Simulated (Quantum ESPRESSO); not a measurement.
# Magnetic state of NiS2 (Vaesite) from several starts, part 3 of 3

A self-consistent run ends on one state, which hangs on the start. Several orders of NiS2 (Vaesite) are started in Quantum ESPRESSO and their energies compared.

Quantum ESPRESSO 7.5; PBE with U = 6 eV on Ni d (ortho-atomic projectors); plane waves with GBRV 1.5 PBE potentials, no spin-orbit coupling.

So far, absolute magnetization (μB): step 2 (run 1, typed as ferro ++++) 8.03; step 3 (start 2: antiferro ++−−) 6.98.

## (5) Start 4: antiferro q=(0,0,1/2) +−+−+−−+

This order needs a doubled cell of 24 atoms.

Input file pw.in:

```
&CONTROL
  calculation = 'scf'
  prefix = 'pwscf'
  outdir = './tmp'
  pseudo_dir = './pseudo'
  disk_io = 'nowf'
  tprnfor = .true.
  tstress = .true.
/
&SYSTEM
  ibrav = 0
  celldm(1) = 8
  nat = 24
  ntyp = 3
  ecutwfc = 40
  ecutrho = 280
  nbnd = 148
  occupations = 'smearing'
  smearing = 'fd'
  degauss = 0.00734986
  nspin = 2
  starting_magnetization(1) = 0.1111
  starting_magnetization(2) = -0.1111
  starting_magnetization(3) = 0
/
&ELECTRONS
  conv_thr = 4.8d-08
  electron_maxstep = 150
  mixing_beta = 0.3
/
ATOMIC_SPECIES
Ni1    58.6934 ni_pbe_v1.4.uspp.F.UPF
Ni2    58.6934 ni_pbe_v1.4.uspp.F.UPF
S      32.0600 s_pbe_v1.4.uspp.F.UPF
CELL_PARAMETERS alat
   1.3434299235730    0.0000000000000    0.0000000000000
   0.0000000000000    1.3434299235730    0.0000000000000
   0.0000000000000    0.0000000000000    2.6868598471460
ATOMIC_POSITIONS crystal
Ni1     0.0000000000    0.0000000000    0.0000000000
Ni2     0.0000000000    0.0000000000    0.5000000000
Ni1     0.5000000000    0.0000000000    0.2500000000
Ni2     0.5000000000    0.0000000000    0.7500000000
Ni1     0.5000000000    0.5000000000    0.0000000000
Ni2     0.5000000000    0.5000000000    0.5000000000
Ni2     0.0000000000    0.5000000000    0.2500000000
Ni1     0.0000000000    0.5000000000    0.7500000000
S       0.3955000000    0.3955000000    0.1977500000
S       0.3955000000    0.3955000000    0.6977500000
S       0.1045000000    0.6045000000    0.4477500000
S       0.1045000000    0.6045000000    0.9477500000
S       0.8955000000    0.1045000000    0.3022500000
S       0.8955000000    0.1045000000    0.8022500000
S       0.6045000000    0.8955000000    0.0522500000
S       0.6045000000    0.8955000000    0.5522500000
S       0.6045000000    0.6045000000    0.3022500000
S       0.6045000000    0.6045000000    0.8022500000
S       0.8955000000    0.3955000000    0.0522500000
S       0.8955000000    0.3955000000    0.5522500000
S       0.1045000000    0.8955000000    0.1977500000
S       0.1045000000    0.8955000000    0.6977500000
S       0.3955000000    0.1045000000    0.4477500000
S       0.3955000000    0.1045000000    0.9477500000
K_POINTS automatic
4 4 2 0 0 0
HUBBARD {ortho-atomic}
U Ni1-3d 6.0000
U Ni2-3d 6.0000
```

On the command line:

```bash
> OMP_NUM_THREADS=1 mpirun -n 8 pw.x -nk 4 -in pw.in > pw.out
```

Output:

```text
     [... lines left out ...]
Program PWSCF v.7.5 starts
     [... lines left out ...]
     number of atoms/cell      =           24
     [... lines left out ...]
     number of electrons       =       240.00
     number of Kohn-Sham states=          148
     kinetic-energy cutoff     =      40.0000  Ry
     charge density cutoff     =     280.0000  Ry
     scf convergence threshold =      4.8E-08
     [... lines left out ...]
      2 Sym. Ops. (no inversion) found ( 1 have fractional translation)
     [... lines left out ...]
     number of k points=    18  Fermi-Dirac smearing, width (Ry)=  0.0073
     [... lines left out ...]
     iteration # 26     ecut=    40.00 Ry     beta= 0.30
     [... lines left out ...]
     Magnetic moment per site  (integrated on atomic sphere of radius R)
     atom   1 (R=0.234)  charge= 16.3344  magn=  1.4854
     atom   2 (R=0.234)  charge= 16.3344  magn= -1.4855
     atom   3 (R=0.234)  charge= 16.3370  magn=  1.4681
     atom   4 (R=0.234)  charge= 16.3370  magn= -1.4681
     atom   5 (R=0.234)  charge= 16.3344  magn=  1.4854
     atom   6 (R=0.234)  charge= 16.3344  magn= -1.4855
     atom   7 (R=0.234)  charge= 16.3370  magn= -1.4681
     atom   8 (R=0.234)  charge= 16.3370  magn=  1.4681
     atom   9 (R=0.201)  charge=  3.0848  magn=  0.0380
     atom  10 (R=0.201)  charge=  3.0848  magn= -0.0380
[...]
atom  15 (R=0.201)  charge=  3.0875  magn=  0.1128
     atom  16 (R=0.201)  charge=  3.0875  magn= -0.1128
     atom  17 (R=0.201)  charge=  3.0847  magn= -0.0424
     atom  18 (R=0.201)  charge=  3.0847  magn=  0.0424
     atom  19 (R=0.201)  charge=  3.0859  magn=  0.0380
     atom  20 (R=0.201)  charge=  3.0859  magn= -0.0380
     atom  21 (R=0.201)  charge=  3.0847  magn=  0.0424
     atom  22 (R=0.201)  charge=  3.0847  magn= -0.0424
     atom  23 (R=0.201)  charge=  3.0859  magn= -0.0380
     atom  24 (R=0.201)  charge=  3.0859  magn=  0.0380
     [... lines left out ...]
     Tr[ns(  1)] (up, down, total) =   4.94204  3.47749  8.41954
     [... lines left out ...]
     Tr[ns(  2)] (up, down, total) =   3.47745  4.94205  8.41951
     [... lines left out ...]
     Tr[ns(  3)] (up, down, total) =   4.93822  3.48679  8.42501
     [... lines left out ...]
     Tr[ns(  4)] (up, down, total) =   3.48678  4.93823  8.42500
     [... lines left out ...]
     Tr[ns(  5)] (up, down, total) =   4.94204  3.47749  8.41954
     [... lines left out ...]
     Tr[ns(  6)] (up, down, total) =   3.47745  4.94205  8.41951
     [... lines left out ...]
     Tr[ns(  7)] (up, down, total) =   3.48678  4.93823  8.42500
     [... lines left out ...]
     Tr[ns(  8)] (up, down, total) =   4.93822  3.48679  8.42501
     [... lines left out ...]
     the Fermi energy is    11.1294 ev
!    total energy              =   -3130.93957293 Ry
     estimated scf accuracy    <       0.00000004 Ry
     smearing contrib. (-TS)   =      -0.00101322 Ry
     [... lines left out ...]
     total magnetization       =    -0.00 Bohr mag/cell
     absolute magnetization    =    14.28 Bohr mag/cell
     convergence has been achieved in  26 iterations
     [... lines left out ...]
     Total force =     0.024458     Total SCF correction =     0.000142
     [... lines left out ...]
          total   stress  (Ry/bohr**3)                   (kbar)     P=       53.89
     [... lines left out ...]
```

Elapsed: 27 min, on 8 MPI ranks of Arm Neoverse N1, shared host; peak memory 3.5 GiB.

Read from the output:

```yaml
smearing_term_ts: 0.01379 eV
pressure: 5.389 GPa
magnetization: 0 μB
absolute_magnetization: 14.29 μB
final_state: antiferromagnetic
largest_moment: 1.485 μB
```

## (6) Run 5, typed as antiferro q=(0,0,1/2) +−+−+−+−

The cell is doubled to 24 atoms to hold this order.

pw.in: that of step 5 with these lines changed.

```diff
@@ -45,4 +45,4 @@
 Ni2     0.5000000000    0.5000000000    0.5000000000
-Ni2     0.0000000000    0.5000000000    0.2500000000
-Ni1     0.0000000000    0.5000000000    0.7500000000
+Ni1     0.0000000000    0.5000000000    0.2500000000
+Ni2     0.0000000000    0.5000000000    0.7500000000
 S       0.3955000000    0.3955000000    0.1977500000
```

Output:

```text
     [... lines left out ...]
Program PWSCF v.7.5 starts
     [... lines left out ...]
     number of atoms/cell      =           24
     [... lines left out ...]
     number of electrons       =       240.00
     number of Kohn-Sham states=          148
     kinetic-energy cutoff     =      40.0000  Ry
     charge density cutoff     =     280.0000  Ry
     scf convergence threshold =      4.8E-08
     [... lines left out ...]
      4 Sym. Ops. (no inversion) found ( 3 have fractional translation)
     [... lines left out ...]
     number of k points=    18  Fermi-Dirac smearing, width (Ry)=  0.0073
     [... lines left out ...]
     iteration # 25     ecut=    40.00 Ry     beta= 0.30
     [... lines left out ...]
     Magnetic moment per site  (integrated on atomic sphere of radius R)
     atom   1 (R=0.234)  charge= 16.3327  magn=  1.4884
     atom   2 (R=0.234)  charge= 16.3327  magn= -1.4884
     atom   3 (R=0.234)  charge= 16.3327  magn=  1.4884
     atom   4 (R=0.234)  charge= 16.3327  magn= -1.4884
     atom   5 (R=0.234)  charge= 16.3327  magn=  1.4884
     atom   6 (R=0.234)  charge= 16.3327  magn= -1.4884
     atom   7 (R=0.234)  charge= 16.3327  magn=  1.4884
     atom   8 (R=0.234)  charge= 16.3327  magn= -1.4884
     atom   9 (R=0.201)  charge=  3.0867  magn=  0.1140
     atom  10 (R=0.201)  charge=  3.0867  magn= -0.1140
[...]
atom  15 (R=0.201)  charge=  3.0867  magn=  0.1140
     atom  16 (R=0.201)  charge=  3.0867  magn= -0.1140
     atom  17 (R=0.201)  charge=  3.0858  magn=  0.0373
     atom  18 (R=0.201)  charge=  3.0858  magn= -0.0373
     atom  19 (R=0.201)  charge=  3.0867  magn=  0.1140
     atom  20 (R=0.201)  charge=  3.0867  magn= -0.1140
     atom  21 (R=0.201)  charge=  3.0867  magn=  0.1140
     atom  22 (R=0.201)  charge=  3.0867  magn= -0.1140
     atom  23 (R=0.201)  charge=  3.0858  magn= -0.0373
     atom  24 (R=0.201)  charge=  3.0858  magn=  0.0373
     [... lines left out ...]
     Tr[ns(  1)] (up, down, total) =   4.94223  3.47474  8.41697
     [... lines left out ...]
     Tr[ns(  2)] (up, down, total) =   3.47480  4.94222  8.41702
     [... lines left out ...]
     Tr[ns(  3)] (up, down, total) =   4.94223  3.47474  8.41697
     [... lines left out ...]
     Tr[ns(  4)] (up, down, total) =   3.47480  4.94222  8.41702
     [... lines left out ...]
     Tr[ns(  5)] (up, down, total) =   4.94223  3.47474  8.41697
     [... lines left out ...]
     Tr[ns(  6)] (up, down, total) =   3.47480  4.94222  8.41702
     [... lines left out ...]
     Tr[ns(  7)] (up, down, total) =   4.94223  3.47474  8.41697
     [... lines left out ...]
     Tr[ns(  8)] (up, down, total) =   3.47480  4.94222  8.41702
     [... lines left out ...]
     the Fermi energy is    11.2004 ev
!    total energy              =   -3130.93350665 Ry
     estimated scf accuracy    <       0.00000005 Ry
     smearing contrib. (-TS)   =      -0.00211377 Ry
     [... lines left out ...]
     total magnetization       =     0.00 Bohr mag/cell
     absolute magnetization    =    14.68 Bohr mag/cell
     convergence has been achieved in  25 iterations
     [... lines left out ...]
     Total force =     0.025210     Total SCF correction =     0.000178
     [... lines left out ...]
          total   stress  (Ry/bohr**3)                   (kbar)     P=       54.89
     [... lines left out ...]
```

It took 28 min on 8 MPI ranks; peak memory 3.5 GiB; 3.7 h of CPU time.

Read from the output:

```yaml
smearing_term_ts: 0.02876 eV
pressure: 5.489 GPa
magnetization: 0 μB
absolute_magnetization: 14.68 μB
final_state: antiferromagnetic
largest_moment: 1.488 μB
```

## (7) The states side by side

An order is kept where moments of 0.15 μB or more survive with the typed signs; meshes match where a doubled cell samples the same k points as the first cell.

Orders:

| start | final state | typed order kept | energy over the lowest (meV a seeded atom) | largest site moment (μB) | net moment (μB a cell of the first run) | mesh matched | CPU time (s) |
| --- | --- | --- | --- | --- | --- | --- | --- |
| ferro ++++ | ferromagnetic | yes | 55.02 | 1.527 | 7.903 | yes | 1328 |
| antiferro ++-- | antiferromagnetic | yes | 2.943 | 1.47 | 0 | yes | 3601 |
| antiferro q=(1/2,1/2,1/2) +-+-+-+- | antiferromagnetic | yes | 0 | 1.466 | 0 | yes | 6536 |
| antiferro q=(0,0,1/2) +-+-+--+ | antiferromagnetic | yes | 10.34 | 1.485 | 0 | yes | 12869 |
| antiferro q=(0,0,1/2) +-+-+-+- | antiferromagnetic | yes | 20.66 | 1.488 | 0 | yes | 13207 |

## (8) Occupations of the corrected shells in the lowest state

Occupations of the Hubbard shells:

| block | type | shell | spin | electrons | occupation numbers |
| --- | --- | --- | --- | --- | --- |
| 1 | Ni1 | 3d | up | 4.939 | 0.985 0.985 0.988 0.991 0.991 |
| 1 | Ni1 | 3d | down | 3.492 | 0.280 0.280 0.976 0.976 0.981 |
| 2 | Ni2 | 3d | up | 3.492 | 0.280 0.280 0.976 0.976 0.981 |
| 2 | Ni2 | 3d | down | 4.939 | 0.985 0.985 0.988 0.991 0.991 |
| 3 | Ni1 | 3d | up | 4.939 | 0.985 0.985 0.988 0.990 0.991 |
| 3 | Ni1 | 3d | down | 3.488 | 0.269 0.285 0.976 0.977 0.981 |
| 4 | Ni2 | 3d | up | 3.488 | 0.269 0.285 0.976 0.977 0.981 |
| 4 | Ni2 | 3d | down | 4.939 | 0.985 0.985 0.988 0.990 0.991 |
| 5 | Ni1 | 3d | up | 4.939 | 0.985 0.985 0.988 0.990 0.991 |
| 5 | Ni1 | 3d | down | 3.488 | 0.269 0.285 0.976 0.977 0.981 |
| 6 | Ni2 | 3d | up | 3.488 | 0.269 0.285 0.976 0.977 0.981 |
| 6 | Ni2 | 3d | down | 4.939 | 0.985 0.985 0.988 0.990 0.991 |
| 7 | Ni1 | 3d | up | 4.939 | 0.985 0.985 0.988 0.990 0.991 |
| 7 | Ni1 | 3d | down | 3.488 | 0.269 0.285 0.976 0.977 0.981 |
| 8 | Ni2 | 3d | up | 3.488 | 0.269 0.285 0.976 0.977 0.981 |
| 8 | Ni2 | 3d | down | 4.939 | 0.985 0.985 0.988 0.990 0.991 |

## (9) Summary of results

```
lowest state found      : antiferromagnetic (from antiferro q=(1/2,1/2,1/2) +-+-+-+-)
largest site moment     : 1.47 μB
next state with moments : antiferromagnetic, 2.94 meV a seeded atom higher
```

**Reading.** The two lowest states lie so close that the mesh, the smearing, the functional or spin–orbit coupling could swap them. This is the lowest of 5 collinear or spinless starts, no proof of the ground state. Energies are free energies at an electronic temperature of 1160 K, which lowers moments and differences where the moments are itinerant.

[Logs and program files are shortened in this print: banners, set-up blocks, solver, clock and traceback lines can be left out without a mark of their own.]

[Logs are printed without paths, hosts, clocks, repeated set-up lines and the standing remarks that a program may print on its own settings, such as how far it seeks lower states.]

[Hosts, paths, dates, database ids (printed as entryN), source tags and the programs' standing remarks are cut or masked in the printed files.]

[Where a cell is said to come from a database of computed structures, the database is the Materials Project.]
